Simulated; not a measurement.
# Angle-resolved view of the (100) face of rock-salt TaN (8-atom slab), part 2 of 3

Wanted: the bands by layer, the work function or ionisation potential, and valence spectra of the (100) face of rock-salt TaN (8-atom slab). Spin–orbit coupling is left out of the bands unless a step names it.

DFT, PBEsol, plane-wave PAW, scalar-relativistic; PAW set soft_1.

So far, work function, upper face (eV): step 2 (relaxation) 3.40.

## (3) Bands by layer

The main run: bands along the zone's path, each state's share in the top and middle regions, the DOS and the planar potential.

input.yaml

```yaml
crystal:
  lattice:
    - [3.0815713524, 0.0, 0.0]
    - [-3.0815713524, 3.0815713524, 0.0]
    - [0.0, 0.0, 19.537]
  atoms:
    - { symbol: "N", position: [1.0, 1.0, 0.676005608] }
    - { symbol: Ta, position: [1.0, 0.5, 0.6610320671], spin: -0.6 }
    - { symbol: "N", position: [1.0, 0.5, 0.555765982] }
    - { symbol: Ta, position: [1.0, 1.0, 0.555765982], spin: -0.6 }
    - { symbol: "N", position: [1.0, 1.0, 0.444234018] }
    - { symbol: Ta, position: [1.0, 0.5, 0.444234018], spin: -0.6 }
    - { symbol: "N", position: [1.0, 0.5, 0.323994392] }
    - { symbol: Ta, position: [1.0, 1.0, 0.3389679329], spin: -0.6 }
magnetization:
  spin_polarized: true
kpoints:
  mp_grid: { grid: [12, 12, 1] }
scf:
  occupations: { method: fermi_dirac, width: 0.02 }
  n_extra_bands: 8
hamiltonian:
  xc: pbesol
  pseudopotentials: { kind: paw, paw: { folder: soft_1 }, xc_functional: pbe }
output:
  forces: true
  write_potential: true
  volumetric_format: []
  dos:
    projected: true
    de: 0.05
    e_range: [-30, 12]
    method: { smearing: { sigma: 0.12, scheme: gaussian } }
  eigenstates:
    kpoints:
      - [0.5, 0.0, 0.0]
      - [0.45833333, 0.0, 0.0]
      - [0.41666667, 0.0, 0.0]
      - [0.375, 0.0, 0.0]
      - [0.33333333, 0.0, 0.0]
      - [0.29166667, 0.0, 0.0]
      # [... 29 more points ...]
      - [0.05555556, 0.05555556, 0.0]
      - [0.02777778, 0.02777778, 0.0]
    e_range: [-8.0, 6.0]
    unfold:
      supercell_matrix: [[1, 0, 0], [0, 1, 0], [0, 0, 1]]
      layers:
        axis: 3
        edges: [0.119254, 0.410372, 0.586277, 0.586377, 0.880745]
```

On the command line:

```console
dft run input.yaml --threads 4 --pin off --max-ram 11264MiB --backend cpu --events-out ev --progress --plain --runs-dir out
```

Numbers of over 12 decimals in the logs are rounded to 6 here.

Log:

```text
[...]
Crystal: 8 atoms, lattice volume = 185.525 Å³
Basis set: ecut = 420 eV, 3649 PW (Γ), exchange–correlation on 48×60×270 points (8 copies of the dense FFT grid, shifted against one another)
Bands: 44, of which v1, the nominal top of the filled ones, is band 36 counted from 1 (35 counted from 0)
Symmetry: 16 space group operations
[...]
k-points: 28 of 144
[...]
Starting moments: Σ|m| = 2.4 μB on 4 of 8 sites
[...]
SCF iter   1: F=—  HF=-40758.054468 eV  |F-HF|=—  |Δ(HF+E_count)|=         —  Δρ=5.35e-2 (↑4.93e-2 ↓5.35e-2)  dr2=2.85e1  dr2_m=1.89e-1  M=-0.233 μB ∫|m|=0.354 μB  β_m=0.30  ethr=3.10e-3  ⟨swp⟩=10.0  Hψ=12171  notcnv=0
[...]
SCF iter  11: F=-40750.438173 eV  HF=-40750.438173 eV  |F-HF|=8.72e-9  |Δ(HF+E_count)|=   6.96e-9  Δρ=5.06e-7 (↑4.69e-7 ↓5.06e-7)  dr2=9.63e-9  dr2_m=3.91e-11  M=-0.000 μB ∫|m|=0.000 μB  ethr=3.66e-11  ⟨swp⟩=18.5  Hψ=23756  notcnv=0
SCF 1 converged in 11 iterations: F = -40750.438173 eV  dr2 = 9.63e-9
[...]
NSCF: frozen V_eff on 37 k-points
SCF converged after 11 iterations
Magnetization: -0.0000 μB (36.0000 up, 36.0000 down)
Absolute magnetization: 0.0000 μB (∫|ρ↑−ρ↓|, with the PAW one-centre terms)
[...]
Per-site moments (μB) at R_I (Å): [(3.256540991723606e-7, 0.906902), (-5.188358243973745e-7, 0.848341), (-1.7375238998491778e-7, 0.848341), (-2.990114700136138e-8, 0.898837), (-1.7375238996743187e-7, 0.848341), (-2.990114697246923e-8, 0.898837), (3.2565409916983964e-7, 0.906902), (-5.188358244131625e-7, 0.848341)]
Free energy (F): -40750.438173 eV
[...]
Internal energy: -40750.432508 eV  (E = F + TS)
E sigma→0 (E₀):  -40750.435340 eV
Entropy (-TS):   -0.005665 eV (-0.708 meV/atom)
Fermi energy:    7.847847 eV
[...]
--- Forces (eV/Å), atoms counted from 1 ---
  atom   1  N     -0.00000000     0.00000000     0.11409198
  atom   2  Ta    -0.00000000     0.00000000    -0.09491977
  atom   3  N     -0.00000000     0.00000000    -0.35136435
  atom   4  Ta     0.00000000     0.00000000     1.34775237
  atom   5  N      0.00000000     0.00000000     0.35136435
  atom   6  Ta    -0.00000000     0.00000000    -1.34775237
  atom   7  N      0.00000000     0.00000000    -0.11409198
  atom   8  Ta     0.00000000     0.00000000     0.09491977
  max |Σ_I F_I| component: 1.39e-16 eV/Å
--- Band table (eV; the first three rows and the last of 56) ---
  k-point 0 ↑: bands = [... 32 lower, 4.6049, 4.6049, 4.8525, 5.7227, 6.2917, 6.2917, 7.6489, 8.1731, ... 4 higher]
  k-point 1 ↑: bands = [... 32 lower, 4.2551, 4.6158, 5.4782, 6.1345, 6.3046, 6.3697, 7.6379, 8.1882, ... 4 higher]
  k-point 2 ↑: bands = [... 32 lower, 4.6510, 5.3062, 6.1140, 6.5868, 6.6022, 6.9362, 7.6534, 8.3477, ... 4 higher]
  k-point 27 ↓: bands = [... 32 lower, 3.9506, 3.9506, 6.2425, 6.2425, 9.6057, 9.6057, 10.0767, 10.0767, ... 4 higher]
```

Run time: 17 s. Hardware: 4 threads of Arm Neoverse V2, shared host; peak memory 0.77 GiB; 64 s of CPU time.

The column dr2 measures how far the density is from self-consistency, as an energy; F and HF (Harris–Foulkes) agree once it is small.

This step gave:

* free energy: -40750.4382 eV
* energy at zero smearing: -40750.4353 eV
* smearing term TS: 0.005665 eV
* Fermi energy: 7.848 eV
* zero of energy: Fermi level
* share of occupied states in no projected shell: 0.0082 of the occupied states in the window
* DOS at the Fermi level: 3.523 states/eV/cell
* work function, upper face: 3.466 eV
* work function, lower face: 3.466 eV

A(k,E), total, spin up over k along the path and E. Zero: Fermi level.

Values in eV⁻¹, 12 rows by 16 columns, each cell a mean:
```
0.2 1.2 3.0 2.6 2.8 2.6 2.3 2.3 0.6 0.3 0.6 2.8 2.2 2.8 2.6 2.3
0.1 0.5 3.0 2.1 2.0 2.0 2.8 1.6 1.2 0.3 0.6 3.0 2.0 2.0 2.0 2.8
0.1 0.9 1.9 1.5 1.0 2.4 1.0 1.2 0.9 1.1 1.7 1.8 1.6 1.0 2.4 1.0
2.0 1.5 1.0 2.2 2.7 2.6 0.2 0.5 1.6 1.4 0.7 0.8 2.2 2.7 2.6 0.2
0.5 0.5 0.5 2.1 1.6 1.1 0.0 0.1 0.5 1.1 0.6 0.8 2.1 1.6 1.1 0.0
0.4 0.4 0.8 1.6 1.9 0.5 0.0 0.0 0.5 0.3 1.5 0.9 1.6 1.9 0.5 0.0
1.8 0.5 0.5 1.9 3.7 0.1 0.0 0.0 0.5 0.8 0.1 0.1 2.0 3.7 0.1 0.0
2.5 1.9 0.6 3.1 2.5 0.9 0.1 0.1 0.3 1.2 0.2 0.3 3.0 2.5 0.9 0.1
4.9 3.8 4.3 4.9 6.0 3.4 0.6 0.9 3.1 3.5 2.5 3.7 4.7 6.0 3.4 0.6
1.4 1.4 2.0 2.7 1.8 2.9 3.7 3.4 1.9 1.6 2.6 2.2 2.9 1.8 2.9 3.7
5.5 4.5 3.9 1.5 0.8 3.2 1.3 1.4 3.6 4.7 3.7 3.7 1.5 0.8 3.2 1.3
1.6 1.9 1.8 1.4 1.4 2.5 3.9 4.1 2.8 2.1 3.2 2.4 1.4 1.4 2.5 3.9
```
Columns: k along the path (Å⁻¹) from 0 to 5.76 (not evenly spaced); rows upwards: E (eV) from -7.7 to 1.27.

A(k,E), total, spin dn over k along the path and E. Zero: Fermi level.

Values in eV⁻¹, 12 rows by 16 columns, each cell a mean:
```
0.2 1.2 3.0 2.6 2.8 2.6 2.3 2.3 0.6 0.3 0.6 2.8 2.2 2.8 2.6 2.3
0.1 0.5 3.0 2.1 2.0 2.0 2.8 1.6 1.2 0.3 0.6 3.0 2.0 2.0 2.0 2.8
0.1 0.9 1.9 1.5 1.0 2.4 1.0 1.2 0.9 1.1 1.7 1.8 1.6 1.0 2.4 1.0
2.0 1.5 1.0 2.2 2.7 2.6 0.2 0.5 1.6 1.4 0.7 0.8 2.2 2.7 2.6 0.2
0.5 0.5 0.5 2.1 1.6 1.1 0.0 0.1 0.5 1.1 0.6 0.8 2.1 1.6 1.1 0.0
0.4 0.4 0.8 1.6 1.9 0.5 0.0 0.0 0.5 0.3 1.5 0.9 1.6 1.9 0.5 0.0
1.8 0.5 0.5 1.9 3.7 0.1 0.0 0.0 0.5 0.8 0.1 0.1 2.0 3.7 0.1 0.0
2.5 1.9 0.6 3.1 2.5 0.9 0.1 0.1 0.3 1.2 0.2 0.3 3.0 2.5 0.9 0.1
4.9 3.8 4.3 4.9 6.0 3.4 0.6 0.9 3.1 3.5 2.5 3.7 4.7 6.0 3.4 0.6
1.4 1.4 2.0 2.7 1.8 2.9 3.7 3.4 1.9 1.6 2.6 2.2 2.9 1.8 2.9 3.7
5.5 4.5 3.9 1.5 0.8 3.2 1.3 1.4 3.6 4.7 3.7 3.7 1.5 0.8 3.2 1.3
1.6 1.9 1.8 1.4 1.4 2.5 3.9 4.1 2.8 2.1 3.2 2.4 1.4 1.4 2.5 3.9
```
Columns: k along the path (Å⁻¹) from 0 to 5.76 (not evenly spaced); rows upwards: E (eV) from -7.7 to 1.27.

A(k,E), top over k along the path and E. Zero: Fermi level.

Values in eV⁻¹, 12 rows by 16 columns, each cell a mean:
```
0.1 0.7 1.8 1.5 1.7 1.8 1.2 1.3 0.3 0.2 0.3 1.8 1.3 1.7 1.8 1.2
0.0 0.4 1.7 1.4 1.2 1.4 1.6 1.0 0.9 0.2 0.4 1.8 1.3 1.2 1.4 1.6
0.1 0.6 1.1 1.0 0.7 1.5 0.6 0.7 0.6 0.8 1.2 1.1 1.0 0.7 1.5 0.6
1.2 0.9 0.5 1.3 1.4 1.5 0.1 0.3 1.0 0.9 0.5 0.4 1.3 1.4 1.5 0.1
0.3 0.3 0.2 1.3 1.0 0.5 0.0 0.0 0.3 0.7 0.4 0.3 1.3 1.0 0.5 0.0
0.3 0.3 0.5 1.0 1.5 0.2 0.0 0.0 0.3 0.2 0.9 0.5 0.9 1.5 0.2 0.0
1.6 0.3 0.3 1.5 3.1 0.1 0.0 0.0 0.3 0.5 0.1 0.1 1.5 3.1 0.1 0.0
2.1 1.5 0.5 2.4 1.6 0.9 0.1 0.1 0.3 1.0 0.2 0.3 2.3 1.6 0.9 0.1
4.1 3.4 3.9 3.2 2.9 3.0 0.6 0.7 2.7 3.0 2.1 3.3 3.0 2.9 3.0 0.6
0.9 1.1 1.3 0.9 0.6 2.0 3.4 3.1 1.7 1.4 2.4 1.8 1.1 0.6 2.0 3.4
1.4 2.0 1.8 0.3 0.3 1.3 1.0 1.1 1.9 2.3 2.0 1.7 0.4 0.3 1.3 1.0
0.4 0.7 0.7 0.5 0.5 0.8 1.2 1.3 1.0 0.8 1.2 0.9 0.5 0.5 0.8 1.2
```
Columns: k along the path (Å⁻¹) from 0 to 5.76 (not evenly spaced); rows upwards: E (eV) from -7.7 to 1.27.

A(k,E), middle over k along the path and E. Zero: Fermi level.

Ten even steps from '0' (0.0 eV⁻¹) to '9' (11.1 eV⁻¹), each cell a mean:
```
000221222011321000002201220113
000221221111111000001201211111
000011121011100000001111210111
000121111013110000000121110131
000001000111001000000010001110
000120100121000100011201001210
111001122220000011000002232200
211001122100000001000012221000
000001110110000000000020101100
000001100000000000110111000000
000000000200000000000000001000
000000101000000000000001010000
000000000000000000000000000000
001000011000000000000000110000
110000153000000000000001520000
111011276100000000110002851000
100000333200000000000003342000
000002512400000000000024123000
543233201310000022100232013100
964434100341000344434441003410
333321111154333532454321111543
021121111115555221232211111255
```
Columns: k along the path (Å⁻¹) from 0 to 5.76 (not evenly spaced); rows upwards: E (eV) from -7.7 to 1.27.

Peaks of A(k,E) at the labelled points: for each region the eleven nearest the zero at most, each over 6 % of that point's highest, and the highest may be left out; weight and spread sum the levels within three half widths or 0.3 eV, so near peaks share levels. Peaks of the spectral function, the first 40 of 93 rows:

```csv
point,weight on,E (eV),A (1/eV),weight near the peak,rms spread of levels (eV)
"(½,0)",total,-6.7,21.47,12,0.175
"(½,0)",total,-6.42,17.61,8,0.142
"(½,0)",total,-5.3,16.88,4,0
"(½,0)",total,-4.9,17.85,8,0.136
"(½,0)",total,-4.62,17.68,8,0.136
"(½,0)",total,-3.9,16.31,4,0
"(½,0)",total,-1.6,15.93,4,0
"(½,0)",top,-6.7,2.969,1.461,0.16
"(½,0)",top,-6.4,2.841,1.299,0.142
"(½,0)",top,-5.3,5.927,1.388,0
"(½,0)",top,-4.9,8.581,3.635,0.135
"(½,0)",top,-4.62,7.404,3.635,0.135
"(½,0)",top,-3.9,7.519,1.851,0
"(½,0)",top,-1.6,4.314,1.082,0
"(½,0)",middle,-6.82,18.08,6.461,0.067
"(½,0)",middle,-6.7,15.79,9.203,0.175
"(½,0)",middle,-6.42,12.13,5.505,0.142
"(½,0)",middle,-5.3,5.194,1.265,0
"(½,0)",middle,-4.62,2.944,0.749,0.068
"(½,0)",middle,-3.9,1.301,0.303,0
"(½,0)",middle,-1.6,7.38,1.857,0
Γ,total,-4.78,19.13,10,0.126
Γ,total,-4.44,9.644,2,0
Γ,total,-3.26,31.81,10,0.105
Γ,total,-3,11.03,10,0.105
Γ,total,-2.12,8.562,2,0
Γ,total,-1.56,16.25,4,0
Γ,total,-0.2,8.433,2,0
Γ,total,0.32,8.988,2,0
Γ,total,0.7,16.9,6,0.127
Γ,total,0.98,9.691,6,0.127
Γ,top,-4.78,1.965,1.423,0.125
Γ,top,-4.44,2.825,0.639,0
Γ,top,-3.26,15.38,4.682,0.098
Γ,top,-3,4.541,4.682,0.098
Γ,top,-2.12,2.075,0.472,0
Γ,top,-1.56,4.126,1.012,0
Γ,top,-0.2,2.941,0.711,0
Γ,top,0.32,1.336,0.25,0
Γ,top,0.7,5.497,1.891,0.123
```

The DOS has structure finer than the step of the table below, so its rows give means over 1 eV, whole bins alone (the curve runs from -20.3 to 1.07 eV). Peaks (eV: height): total -15.4: 4.58, -6.7: 7.83, -5.3: 9.67, -0.1: 4.48; N 2p -6.7: 4.92, -5.3: 5.87, -3.2: 1.02; Ta 5d -5.3: 3.34, -0.8: 2.57, -0.1: 3.52, 0.6: 3.18; Ta 6s -17.5: 0.373, -17.1: 0.497, -8.6: 0.385, -7.9: 0.430; Ta 6p* -17.1: 0.143, -6.9: 0.209, -5.3: 0.265, 0.8: 0.138.

* holds the states left over by the projection beside any projected weight of its own. Table of DOS by E, zero at the Fermi level; means over each step; values in states/eV/cell:

```csv
E (eV),total,N 2p,Ta 5d,Ta 6s,Ta 6p*,N 2s
-19,0.0315,1.0e-4,8.3e-4,0.0149,5.7e-4,0.0150
-18,0.761,0.00438,0.0870,0.227,0.0212,0.420
-17,3.04,0.0101,0.641,0.286,0.0996,2.00
-16,2.44,0.0175,0.474,0.256,0.0489,1.64
-15,1.73,0.0129,0.242,0.0918,0.0421,1.33
-14,2.9e-5,0,0,6.5e-7,8.3e-7,2.6e-5
-13,0,0,0,0,0,0
-12,0,0,0,0,0,0
-11,0,0,0,0,0,0
-10,0.537,0.254,0.184,0.0848,0.00571,0.00850
-9,1.95,1.02,0.603,0.259,0.0324,0.0368
-8,3.32,1.88,0.991,0.325,0.0689,0.0540
-7,6.60,4.10,2.09,0.171,0.161,0.0774
-6,4.91,3.00,1.66,0.0677,0.0997,0.0748
-5,6.12,3.70,2.16,0.0549,0.151,0.0517
-4,1.06,0.617,0.411,0.00566,0.0180,0.00928
-3,1.24,0.474,0.728,0.00783,0.0202,0.00736
-2,1.73,0.403,1.26,0.0275,0.0295,0.0105
-1,2.83,0.555,2.13,0.0597,0.0592,0.0232
0,3.25,0.397,2.54,0.159,0.100,0.0464
```

Simulated valence spectra by photon energy, shown to 13 eV, since a deeper line would dwarf them at some energies; the 100 % can be that line's tail at the edge; this run's widths, added to any smearing of the DOS itself: Gaussian 0.6 eV, Lorentzian 0.2 eV. The intensity by binding energy, zero at the Fermi level; values in % of the maximum within 13 eV:

| binding energy (eV) | 21.2 eV | 100 eV | 600 eV | 1486.7 eV | 5414.7 eV |
| --- | --- | --- | --- | --- | --- |
| -1 | 1.24 | 0.717 | 2.26 | 2.77 | 2.89 |
| 0 | 21.9 | 11.0 | 43.6 | 54.9 | 57.7 |
| 1 | 35.9 | 18.4 | 67.0 | 84.3 | 87.4 |
| 2 | 22.9 | 12.6 | 40.5 | 51.3 | 53.5 |
| 3 | 16.9 | 12.3 | 24.3 | 29.6 | 30.7 |
| 4 | 18.5 | 17.5 | 19.9 | 21.0 | 21.2 |
| 5 | 87.2 | 86.3 | 86.7 | 88.1 | 88.4 |
| 6 | 69.1 | 63.3 | 73.9 | 73.9 | 73.9 |
| 7 | 69.6 | 45.5 | 81.2 | 85.8 | 89.7 |
| 8 | 33.8 | 22.6 | 42.5 | 44.7 | 50.2 |
| 9 | 17.5 | 10.0 | 24.7 | 26.7 | 31.0 |
| 10 | 5.99 | 3.36 | 9.22 | 10.1 | 11.8 |
| 11 | 0.769 | 0.716 | 1.52 | 1.33 | 1.40 |
| 12 | - | 0.626 | 1.36 | 0.958 | 0.916 |

Maxima picked by a test of local sharpness, so broad peaks and shoulders can be missing; peaks within 0.45 eV of a curve's cut are left out. Valence peaks, by row:

```csv
photon energy (eV),binding energy (eV),height (% of the maximum within 13 eV),main shell,its share (%)
21.2,6.7,74.31,N 2p,61.75
21.2,5.3,100,N 2p,65.49
21.2,3.45,17.92,N 2p,56.01
21.2,1,35.96,Ta 5d,79.28
100,15.5,81.86,N 2s,94.59
100,5.3,100,N 2p,84.23
100,1,18.41,Ta 5d,54.23
600,17,119.9,N 2s,83.96
600,15.55,179.6,N 2s,87.99
600,6.75,84.62,Ta 5d,73.54
600,5.3,100,Ta 5d,73.35
600,0.95,67.12,Ta 5d,93.14
1487,17,68.73,N 2s,62.2
1487,15.55,81.43,N 2s,67.81
1487,6.8,88.89,Ta 5d,93.3
1487,5.3,100,Ta 5d,94.4
1487,0.95,84.43,Ta 5d,98.02
5415,17.05,59.09,N 2s,44.97
5415,15.6,60.87,N 2s,50.34
5415,6.8,92.06,Ta 5d,93.14
5415,5.3,100,Ta 5d,95.59
5415,0.95,87.55,Ta 5d,97.25
```

From the Fermi level. Table of planar mean, electrostatic potential by z:

z (Å), planar mean, electrostatic potential (eV) and a bar from the least value:
```
      0.0        3.5 ##############################
      0.5        3.5 ##############################
      1.0        3.5 ##############################
      1.5        3.5 ##############################
      2.0        3.5 ##############################
      2.5        3.5 ##############################
      3.0        3.5 ##############################
      3.5        3.4 ##############################
      4.0        3.3 ##############################
      4.5        3.1 ##############################
      5.0        2.3 #############################
      5.5       -0.8 #########################
      6.0      -12.9 ###########
      6.5      -22.1 #
      7.0      -14.3 ##########
      7.5       -5.8 ###################
      8.0       -9.4 ###############
      8.5      -22.1 #
      9.0      -19.1 ####
      9.5       -6.5 ###################
     10.0       -5.9 ###################
     10.5      -18.1 #####
     11.0      -22.7 
     11.5      -10.3 ##############
     12.0       -5.5 ####################
     12.5      -13.4 ###########
     13.0      -22.0 #
     13.5      -14.0 ##########
     14.0       -1.3 #########################
     14.5        2.2 #############################
     15.0        3.1 ##############################
     15.5        3.3 ##############################
     16.0        3.4 ##############################
     16.5        3.4 ##############################
     17.0        3.5 ##############################
     17.5        3.5 ##############################
     18.0        3.5 ##############################
     18.5        3.5 ##############################
     19.0        3.5 ##############################
```

[end of part 2 of 3]

[Logs are printed without paths, hosts, clocks, repeated set-up lines and the standing remarks that a program may print on its own settings, such as how far it seeks lower states.]

[Hosts, paths, dates, database ids (printed as entryN), source tags and the programs' standing remarks are cut or masked in the printed files.]

[Maps of the electrostatic potential energy from the program leave out the sawtooth potential of an applied field or a dipole correction, so their vacuum need not be flat; work functions include it.]
